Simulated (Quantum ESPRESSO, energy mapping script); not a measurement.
# Spin model of MnSe from collinear orders

Wanted: the magnetic order of MnSe, its couplings and an estimate of its ordering temperature, by PBE+U (6 eV), QE, GBRV.

Calculated with Quantum ESPRESSO 7.5; PBE with U = 6 eV on Mn d, ortho-atomic projectors; plane waves, U on orthogonalised atomic orbitals unless named otherwise, collinear spin, no spin–orbit coupling.

The database entry behind the starting cell is an old determination (1938), so it need not match the best structure at ambient conditions.

## Step 1: The starting structure

The structure is cubic, space group F-43m (No. 216). Conventional cell: a = 5.820 Å, b = 5.820 Å, c = 5.820 Å, α = 90.00°, β = 90.00°, γ = 90.00°. Mn has 4 Se at 2.52 Å nearest. Nearest to Se lie 4 Mn at 2.52 Å. Farther neighbours and most contacts between anions are not listed.

A Hubbard U penalises fractional filling of the shell. It raises the cost of virtual hops to the neighbours, so couplings that rest on such hops usually weaken. These runs use Quantum ESPRESSO.

## Step 2: Order 1: parallel, cell A of 4 atoms

The parallel order is the zero of energy for this cell and mesh.

The potential files are GBRV's for PBE; pw.x takes the functional from them.

The input, pw.in:

```
&control
  calculation = 'scf'
  prefix = 'pw'
  outdir = './tmp/'
  pseudo_dir = './pseudo/'
  verbosity = 'low'
/
&system
  ibrav = 0
  nat = 4
  ntyp = 2
  ecutwfc = 45
  ecutrho = 360
  nbnd = 38
  occupations = 'smearing'
  smearing = 'fd'
  degauss = 0.00367493
  nspin = 2
  starting_magnetization(1) = 0.3000
/
&electrons
  conv_thr = 1.0e-08
  electron_maxstep = 120
  mixing_beta = 0.3
  mixing_mode = 'plain'
/
ATOMIC_SPECIES
  Mn 54.9380 Mn.upf
  Se 78.9710 Se.upf
CELL_PARAMETERS angstrom
  0.00000000 -2.91000000 -2.91000000
  -2.91000000 0.00000000 -2.91000000
  2.91000000 2.91000000 -5.82000000
ATOMIC_POSITIONS crystal
  Mn 0.50000000 0.50000000 0.50000000
  Mn 0.00000000 0.00000000 0.00000000
  Se 0.12500000 0.12500000 0.62500000
  Se 0.62500000 0.62500000 0.12500000
K_POINTS automatic
  6 6 6 0 0 0
HUBBARD {ortho-atomic}
U Mn-3d 6
```

On the command line:

```console
OMP_NUM_THREADS=1 mpirun -n 8 pw.x -nk 8 -in pw.in > pw.out
```

The program printed:

```text
Program PWSCF v.7.5 starts
[...]
unit-cell volume          =     665.1745 (a.u.)^3
     number of atoms/cell      =            4
[...]
number of electrons       =        42.00
     number of Kohn-Sham states=           38
     kinetic-energy cutoff     =      45.0000  Ry
     charge density cutoff     =     360.0000  Ry
     scf convergence threshold =      1.0E-08
[...]
Exchange-correlation= SLA  PW   PBE  PBE
[...]
Hubbard projectors: ortho-atomic
     Hubbard parameters of DFT+U (Dudarev formulation) in eV:
[...]
atomic species   magnetization
[...]
6 Sym. Ops. (no inversion) found
[...]
number of k points=    32  Fermi-Dirac smearing, width (Ry)=  0.0037
[...]
Number of occupied Hubbard levels =   10.0000
     Atomic wfc used for Hubbard projectors are orthogonalized
[...]
iteration #  1     ecut=    45.00 Ry     beta= 0.30
[...]
Number of occupied Hubbard levels =    9.9891
     total energy              =    -509.42765070 Ry
     estimated scf accuracy    <       0.89330152 Ry
     total magnetization       =    10.00 Bohr mag/cell
     absolute magnetization    =    10.02 Bohr mag/cell
     iteration #  2     ecut=    45.00 Ry     beta= 0.30
[...]
total energy              =    -509.56157323 Ry
     estimated scf accuracy    <       0.05869826 Ry
     total magnetization       =    10.00 Bohr mag/cell
     absolute magnetization    =    10.01 Bohr mag/cell
     iteration #  3     ecut=    45.00 Ry     beta= 0.30
[...]
total energy              =    -509.58004110 Ry
     estimated scf accuracy    <       0.01827302 Ry
     total magnetization       =    10.00 Bohr mag/cell
     absolute magnetization    =    10.01 Bohr mag/cell
     iteration #  4     ecut=    45.00 Ry     beta= 0.30
[...]
total energy              =    -509.58118831 Ry
     estimated scf accuracy    <       0.00172967 Ry
     total magnetization       =    10.00 Bohr mag/cell
     absolute magnetization    =    10.03 Bohr mag/cell
     iteration #  5     ecut=    45.00 Ry     beta= 0.30
[...]
total energy              =    -509.58160794 Ry
     estimated scf accuracy    <       0.00009198 Ry
     total magnetization       =    10.00 Bohr mag/cell
     absolute magnetization    =    10.03 Bohr mag/cell
     iteration #  6     ecut=    45.00 Ry     beta= 0.30
[...]
total energy              =    -509.58162999 Ry
     estimated scf accuracy    <       0.00002683 Ry
     total magnetization       =    10.00 Bohr mag/cell
     absolute magnetization    =    10.03 Bohr mag/cell
     iteration #  7     ecut=    45.00 Ry     beta= 0.30
[...]
total energy              =    -509.58163971 Ry
     estimated scf accuracy    <       0.00005256 Ry
     total magnetization       =    10.00 Bohr mag/cell
     absolute magnetization    =    10.03 Bohr mag/cell
     iteration #  8     ecut=    45.00 Ry     beta= 0.30
[...]
total energy              =    -509.58165113 Ry
     estimated scf accuracy    <       0.00000013 Ry
     total magnetization       =    10.00 Bohr mag/cell
     absolute magnetization    =    10.03 Bohr mag/cell
     iteration #  9     ecut=    45.00 Ry     beta= 0.30
[...]
total energy              =    -509.58165149 Ry
     estimated scf accuracy    <       0.00000016 Ry
     total magnetization       =    10.00 Bohr mag/cell
     absolute magnetization    =    10.03 Bohr mag/cell
     iteration # 10     ecut=    45.00 Ry     beta= 0.30
[...]
Magnetic moment per site  (integrated on atomic sphere of radius R)
     atom   1 (R=0.253)  charge= 13.0470  magn=  4.4858
     atom   2 (R=0.253)  charge= 13.0473  magn=  4.4859
     atom   3 (R=0.253)  charge=  3.9114  magn= -0.0029
     atom   4 (R=0.253)  charge=  3.9118  magn= -0.0029
     End of self-consistent calculation
     =================== HUBBARD OCCUPATIONS ===================
     ------------------------ ATOM    1 ------------------------
     Tr[ns(  1)] (up, down, total) =   4.97061  0.20796  5.17856
     Atomic magnetic moment for atom   1 =   4.76265
     SPIN  1
     eigenvalues:
       0.992  0.992  0.992  0.997  0.997
     eigenvectors (columns):
       0.000  0.000  0.000 -0.640 -0.768
      -0.577 -0.469  0.669  0.000 -0.000
      -0.577 -0.345 -0.740 -0.000  0.000
       0.000  0.000 -0.000  0.768 -0.640
      -0.577  0.813  0.072  0.000  0.000
     occupation matrix ns (before diag.):
       0.997  0.000  0.000  0.000 -0.000
       0.000  0.992 -0.000  0.000 -0.000
       0.000 -0.000  0.992 -0.000 -0.000
       0.000  0.000 -0.000  0.997 -0.000
[...]
SPIN  2
     eigenvalues:
[...]
eigenvectors (columns):
[...]
occupation matrix ns (before diag.):
[...]
------------------------ ATOM    2 ------------------------
[...]
13.0847  13.0847  16.6217  16.6217  16.6218  16.8816
          k =-0.1768 0.0589-0.0589 (  3417 PWs)   bands (ev):
[...]
13.6372  14.5287  15.7623  17.2875  17.4490  17.9652
          k =-0.1179 0.1179-0.1179 (  3400 PWs)   bands (ev):
[...]
13.7973  14.2090  16.6290  16.6292  16.9511  17.3454
          k =-0.0589 0.1768-0.1768 (  3398 PWs)   bands (ev):
[...]
13.4405  13.9844  15.9903  16.6576  16.7958  18.0539
          k =-0.3536-0.1179 0.1179 (  3396 PWs)   bands (ev):
[...]
13.2840  14.0779  15.7074  15.8695  17.4460  18.2229
          k =-0.2946-0.0589 0.0589 (  3392 PWs)   bands (ev):
[...]
13.5984  13.9138  15.0235  15.9603  17.9532  18.2236
          k =-0.2357 0.0000-0.0000 (  3410 PWs)   bands (ev):
[...]
13.5305  13.8550  14.9810  16.7747  17.9857  17.9923
          k =-0.3536 0.1179-0.1179 (  3398 PWs)   bands (ev):
[...]
k =-0.2946 0.1768-0.1768 (  3383 PWs)   bands (ev):
[...]
k =-0.2357 0.2357-0.2357 (  3375 PWs)   bands (ev):
[...]
k =-0.5303-0.0589 0.0589 (  3385 PWs)   bands (ev):
[...]
k =-0.4714-0.0000 0.0000 (  3398 PWs)   bands (ev):
[...]
k =-0.4125 0.0589-0.0589 (  3399 PWs)   bands (ev):
[...]
k = 0.5303-0.1768 0.1768 (  3384 PWs)   bands (ev):
[...]
k = 0.5893-0.1179 0.1179 (  3376 PWs)   bands (ev):
[...]
k = 0.6482-0.0589 0.0589 (  3404 PWs)   bands (ev):
[...]
k = 0.3536-0.3536 0.3536 (  3386 PWs)   bands (ev):
[...]
k =-0.2946-0.0589-0.1768 (  3387 PWs)   bands (ev):
[...]
[... cut ...]
[...]
------ SPIN DOWN ----------
          k = 0.0000 0.0000-0.0000 (  3381 PWs)   bands (ev):
[...]
k = 0.0589 0.0589-0.0589 (  3396 PWs)   bands (ev):
[...]
k = 0.1179 0.1179-0.1179 (  3399 PWs)   bands (ev):
[...]
k =-0.1768-0.1768 0.1768 (  3370 PWs)   bands (ev):
[...]
k =-0.1768 0.0589-0.0589 (  3417 PWs)   bands (ev):
[...]
k =-0.1179 0.1179-0.1179 (  3400 PWs)   bands (ev):
[...]
k =-0.0589 0.1768-0.1768 (  3398 PWs)   bands (ev):
[...]
k =-0.3536-0.1179 0.1179 (  3396 PWs)   bands (ev):
[...]
k =-0.2946-0.0589 0.0589 (  3392 PWs)   bands (ev):
[...]
k =-0.2357 0.0000-0.0000 (  3410 PWs)   bands (ev):
[...]
k =-0.3536 0.1179-0.1179 (  3398 PWs)   bands (ev):
[...]
k =-0.2946 0.1768-0.1768 (  3383 PWs)   bands (ev):
[...]
k =-0.2357 0.2357-0.2357 (  3375 PWs)   bands (ev):
[...]
k =-0.5303-0.0589 0.0589 (  3385 PWs)   bands (ev):
[...]
k =-0.4714-0.0000 0.0000 (  3398 PWs)   bands (ev):
[...]
k =-0.4125 0.0589-0.0589 (  3399 PWs)   bands (ev):
[...]
k = 0.5303-0.1768 0.1768 (  3384 PWs)   bands (ev):
[...]
k = 0.5893-0.1179 0.1179 (  3376 PWs)   bands (ev):
[...]
k = 0.6482-0.0589 0.0589 (  3404 PWs)   bands (ev):
[...]
k = 0.3536-0.3536 0.3536 (  3386 PWs)   bands (ev):
[...]
k =-0.2946-0.0589-0.1768 (  3387 PWs)   bands (ev):
[...]
k =-0.2357 0.0000-0.2357 (  3396 PWs)   bands (ev):
[...]
k =-0.4714-0.2357 0.0000 (  3390 PWs)   bands (ev):
[...]
k =-0.4125-0.1768-0.0589 (  3384 PWs)   bands (ev):
[...]
k = 0.5893-0.3536 0.1179 (  3390 PWs)   bands (ev):
[...]
k = 0.6482-0.2946 0.0589 (  3389 PWs)   bands (ev):
[...]
k = 0.7071-0.2357 0.0000 (  3390 PWs)   bands (ev):
[...]
k = 0.4125-0.5303 0.2946 (  3388 PWs)   bands (ev):
[...]
15.7620  16.6777  17.8682  18.2755  19.0603  19.9412
          k = 0.4714-0.4714 0.2357 (  3376 PWs)   bands (ev):
[...]
15.6717  16.7114  17.8247  17.9847  19.7359  19.8901
          k = 0.5303-0.4125 0.1768 (  3388 PWs)   bands (ev):
[...]
15.7878  16.6290  17.6376  17.6679  19.2666  20.2822
          k = 0.4714-0.4714 0.0000 (  3398 PWs)   bands (ev):
[...]
11.1190  11.1496  12.6346  13.0065  13.5764  13.9309  14.6713  15.5849
    15.7830  15.9601  16.9220  17.5663  18.4927  19.4346
          k = 0.5303-0.4125-0.0589 (  3390 PWs)   bands (ev):
   -70.5092 -70.5092 -39.3468 -39.3468 -39.3458 -39.3458 -39.3453 -39.3453
    -5.6788  -5.6788   2.7946   2.7946   3.3736   3.3736   4.4096   4.4096
     9.1707   9.1707  10.0737  10.0737  10.3765  10.3765  10.8781  10.8781
    11.1344  11.1344  12.7690  12.7690  13.8219  13.8220  14.9828  14.9829
    15.9485  15.9485  17.3098  17.3098  18.8562  18.8562
     the Fermi energy is     7.3556 ev
!    total energy              =    -509.58165170 Ry
     estimated scf accuracy    <          1.0E-09 Ry
     smearing contrib. (-TS)   =      -0.00000005 Ry
     internal energy E=F+TS    =    -509.58165165 Ry
     The total energy is F=E-TS. E is the sum of the following terms:
     one-electron contribution =    -326.18751404 Ry
     hartree contribution      =     173.37773700 Ry
     xc contribution           =    -113.01428862 Ry
     ewald contribution        =    -243.85749284 Ry
     Hubbard energy            =       0.09990684 Ry
     total magnetization       =    10.00 Bohr mag/cell
     absolute magnetization    =    10.04 Bohr mag/cell
     convergence has been achieved in  10 iterations
=------------------------------------------------------------------------------=
   JOB DONE.
=------------------------------------------------------------------------------=
```

The job ended after 24 s (8 MPI ranks of Intel Xeon Platinum 8559C (Emerald Rapids), shared host; peak memory 1.2 GiB).

Spin moment in the sphere by atom:

| atom | spin moment in the sphere (μB) |
| --- | --- |
| Mn1 | 4.49 |
| Mn2 | 4.49 |
| Se3 | 0.00 |
| Se4 | 0.00 |

The run ends ferromagnetic.

## Step 3: Order 2: compensated +−, cell A of 4 atoms

This order reverses 6 of the 12 neighbours at 4.12 Å, 6 of the 6 neighbours at 5.82 Å and 12 of the 24 neighbours at 7.13 Å, counted for an average magnetic atom.

Edit pw.in of step 2 so:

```diff
@@ -10,6 +10,6 @@
   nat = 4
-  ntyp = 2
+  ntyp = 3
   ecutwfc = 45
   ecutrho = 360
-  nbnd = 38
+  nbnd = 33
   occupations = 'smearing'
@@ -19,2 +19,3 @@
   starting_magnetization(1) = 0.3000
+  starting_magnetization(2) = -0.3000
 /
@@ -27,3 +28,4 @@
 ATOMIC_SPECIES
-  Mn 54.9380 Mn.upf
+  Mn1 54.9380 Mn.upf
+  Mn2 54.9380 Mn.upf
   Se 78.9710 Se.upf
@@ -34,4 +36,4 @@
 ATOMIC_POSITIONS crystal
-  Mn 0.50000000 0.50000000 0.50000000
-  Mn 0.00000000 0.00000000 0.00000000
+  Mn1 0.50000000 0.50000000 0.50000000
+  Mn2 0.00000000 0.00000000 0.00000000
   Se 0.12500000 0.12500000 0.62500000
@@ -41,2 +43,3 @@
 HUBBARD {ortho-atomic}
-U Mn-3d 6
+U Mn1-3d 6
+U Mn2-3d 6
```

The program printed:

```text
[banner, memory and clock lines left out]
Program PWSCF v.7.5 starts
[...]
unit-cell volume          =     665.1745 (a.u.)^3
     number of atoms/cell      =            4
[...]
number of electrons       =        42.00
     number of Kohn-Sham states=           33
     kinetic-energy cutoff     =      45.0000  Ry
     charge density cutoff     =     360.0000  Ry
     scf convergence threshold =      1.0E-08
[...]
Exchange-correlation= SLA  PW   PBE  PBE
[...]
Hubbard projectors: ortho-atomic
     Hubbard parameters of DFT+U (Dudarev formulation) in eV:
[...]
atomic species   magnetization
[...]
6 Sym. Ops. (no inversion) found
[...]
number of k points=    32  Fermi-Dirac smearing, width (Ry)=  0.0037
[...]
Number of occupied Hubbard levels =   10.0000
     Atomic wfc used for Hubbard projectors are orthogonalized
[...]
iteration #  1     ecut=    45.00 Ry     beta= 0.30
[...]
Number of occupied Hubbard levels =   10.0019
     total energy              =    -509.42892133 Ry
     estimated scf accuracy    <       0.89590382 Ry
     total magnetization       =     0.00 Bohr mag/cell
     absolute magnetization    =     9.80 Bohr mag/cell
     iteration #  2     ecut=    45.00 Ry     beta= 0.30
[...]
total energy              =    -509.56299448 Ry
     estimated scf accuracy    <       0.06193772 Ry
     total magnetization       =    -0.00 Bohr mag/cell
     absolute magnetization    =     9.86 Bohr mag/cell
     iteration #  3     ecut=    45.00 Ry     beta= 0.30
[...]
total energy              =    -509.58413314 Ry
     estimated scf accuracy    <       0.01977872 Ry
     total magnetization       =     0.00 Bohr mag/cell
     absolute magnetization    =     9.86 Bohr mag/cell
[...]
total energy              =    -509.58669177 Ry
[...]
iteration # 11     ecut=    45.00 Ry     beta= 0.30
[...]
total energy              =    -509.58669181 Ry
     estimated scf accuracy    <       0.00000001 Ry
     total magnetization       =    -0.00 Bohr mag/cell
     absolute magnetization    =     9.90 Bohr mag/cell
     iteration # 12     ecut=    45.00 Ry     beta= 0.30
[...]
Magnetic moment per site  (integrated on atomic sphere of radius R)
     atom   1 (R=0.253)  charge= 13.0504  magn=  4.4486
     atom   2 (R=0.253)  charge= 13.0507  magn= -4.4487
     atom   3 (R=0.253)  charge=  3.9086  magn= -0.0032
[...]
4.7754   4.7754   5.7459   6.2783   6.2783   8.1820   9.9722  10.4035
[...]
13.8668
          k = 0.0589 0.0589-0.0589 (  3396 PWs)   bands (ev):
[...]
13.9335
          k = 0.1179 0.1179-0.1179 (  3399 PWs)   bands (ev):
[...]
14.1115
          k =-0.1768-0.1768 0.1768 (  3370 PWs)   bands (ev):
[...]
k =-0.1768 0.0589-0.0589 (  3417 PWs)   bands (ev):
[...]
k =-0.1179 0.1179-0.1179 (  3400 PWs)   bands (ev):
[...]
k =-0.0589 0.1768-0.1768 (  3398 PWs)   bands (ev):
[...]
k =-0.3536-0.1179 0.1179 (  3396 PWs)   bands (ev):
[...]
k =-0.2946-0.0589 0.0589 (  3392 PWs)   bands (ev):
[...]
k = 0.5303-0.1768 0.1768 (  3384 PWs)   bands (ev):
[...]
k = 0.5893-0.1179 0.1179 (  3376 PWs)   bands (ev):
[...]
k = 0.6482-0.0589 0.0589 (  3404 PWs)   bands (ev):
[...]
[... cut ...]
[...]
k = 0.5303-0.4125-0.0589 (  3390 PWs)   bands (ev):
[...]
------ SPIN DOWN ----------
          k = 0.0000 0.0000-0.0000 (  3381 PWs)   bands (ev):
[...]
k = 0.0589 0.0589-0.0589 (  3396 PWs)   bands (ev):
[...]
k = 0.1179 0.1179-0.1179 (  3399 PWs)   bands (ev):
[...]
k =-0.4714-0.0000 0.0000 (  3398 PWs)   bands (ev):
[...]
k =-0.4125 0.0589-0.0589 (  3399 PWs)   bands (ev):
[...]
k =-0.2946-0.0589-0.1768 (  3387 PWs)   bands (ev):
[...]
k =-0.2357 0.0000-0.2357 (  3396 PWs)   bands (ev):
[...]
k =-0.4714-0.2357 0.0000 (  3390 PWs)   bands (ev):
[...]
k =-0.4125-0.1768-0.0589 (  3384 PWs)   bands (ev):
[...]
k = 0.5303-0.4125 0.1768 (  3388 PWs)   bands (ev):
[...]
k = 0.4714-0.4714 0.0000 (  3398 PWs)   bands (ev):
[...]
15.3874
          k = 0.5303-0.4125-0.0589 (  3390 PWs)   bands (ev):
[...]
2.7694   3.4619   3.7832   4.6462   4.7269   9.3451   9.8095  10.2977
    10.5190  10.9614  11.9200  12.2055  12.8419  13.3849  14.3564  14.5646
    15.4103
     the Fermi energy is     7.2865 ev
!    total energy              =    -509.58669185 Ry
     estimated scf accuracy    <          2.4E-10 Ry
     smearing contrib. (-TS)   =      -0.00000000 Ry
     internal energy E=F+TS    =    -509.58669185 Ry
     The total energy is F=E-TS. E is the sum of the following terms:
     one-electron contribution =    -326.25815919 Ry
     hartree contribution      =     173.42115108 Ry
     xc contribution           =    -113.00150216 Ry
     ewald contribution        =    -243.85749284 Ry
     Hubbard energy            =       0.10931125 Ry
     total magnetization       =     0.00 Bohr mag/cell
     absolute magnetization    =     9.90 Bohr mag/cell
     convergence has been achieved in  12 iterations
```

Wall time 29 s (8 MPI ranks); peak memory 1.3 GiB; 3.8 min of CPU time.

Spin moment in the sphere by atom:

| atom | spin moment in the sphere (μB) |
| --- | --- |
| Mn1 | 4.45 |
| Mn2 | -4.45 |
| Se3 | 0.00 |
| Se4 | 0.00 |

The run ends antiferromagnetic, 34.29 meV a magnetic atom below the parallel order of its cell.

## Step 4: Run 3 (parallel; cell B, 4 atoms)

A new cell needs its own zero of energy.

This run holds the same structure in another cell (c 7.128 → 5.820 Å, α 73.2 → 90.0°, β 73.2 → 90.0°, γ 60.0 → 90.0°).

The input, pw.in:

```
&control
  calculation = 'scf'
  prefix = 'pw'
  outdir = './tmp/'
  pseudo_dir = './pseudo/'
  verbosity = 'low'
/
&system
  ibrav = 0
  nat = 4
  ntyp = 2
  ecutwfc = 45
  ecutrho = 360
  nbnd = 38
  occupations = 'smearing'
  smearing = 'fd'
  degauss = 0.00367493
  nspin = 2
  starting_magnetization(1) = 0.3000
/
&electrons
  conv_thr = 1.0e-08
  electron_maxstep = 120
  mixing_beta = 0.3
  mixing_mode = 'plain'
/
ATOMIC_SPECIES
  Mn 54.9380 Mn.upf
  Se 78.9710 Se.upf
CELL_PARAMETERS angstrom
  0.00000000 -2.91000000 -2.91000000
  0.00000000 2.91000000 -2.91000000
  5.82000000 0.00000000 0.00000000
ATOMIC_POSITIONS crystal
  Mn 0.50000000 0.50000000 0.50000000
  Mn 0.00000000 0.00000000 0.00000000
  Se 0.00000000 0.50000000 0.75000000
  Se 0.50000000 0.00000000 0.25000000
K_POINTS automatic
  5 5 4 0 0 0
HUBBARD {ortho-atomic}
U Mn-3d 6
```

The program printed:

```text
[banner, memory and clock lines left out]
Program PWSCF v.7.5 starts
[...]
unit-cell volume          =     665.1745 (a.u.)^3
     number of atoms/cell      =            4
[...]
number of electrons       =        42.00
     number of Kohn-Sham states=           38
     kinetic-energy cutoff     =      45.0000  Ry
     charge density cutoff     =     360.0000  Ry
[...]
The total energy is F=E-TS. E is the sum of the following terms:
     one-electron contribution =    -326.18898268 Ry
     hartree contribution      =     173.38002161 Ry
     xc contribution           =    -113.01487781 Ry
     ewald contribution        =    -243.85749284 Ry
     Hubbard energy            =       0.09991920 Ry
     total magnetization       =    10.00 Bohr mag/cell
     absolute magnetization    =    10.03 Bohr mag/cell
     convergence has been achieved in  10 iterations
[key lines of the parts left out:]
!    total energy              =    -509.58141260 Ry
the Fermi energy is     7.3514 ev
```

Wall time 17 s (8 MPI ranks); peak memory 1.1 GiB.

The run ends ferromagnetic. For each magnetic atom its energy differs from the parallel run of the first cell by 1.63 meV, an error that one common reference would have brought in.

[end of part 1 of 2]

[Logs and program files are shortened in this print: banners, set-up blocks, solver, clock and traceback lines can be left out without a mark of their own.]

[Logs are printed without paths, hosts, clocks, repeated set-up lines and the standing remarks that a program may print on its own settings, such as how far it seeks lower states.]

[Hosts, paths, dates, database ids (printed as entryN), source tags and the programs' standing remarks are cut or masked in the printed files.]

[Where a cell is said to come from a database of computed structures, the database is the Materials Project.]
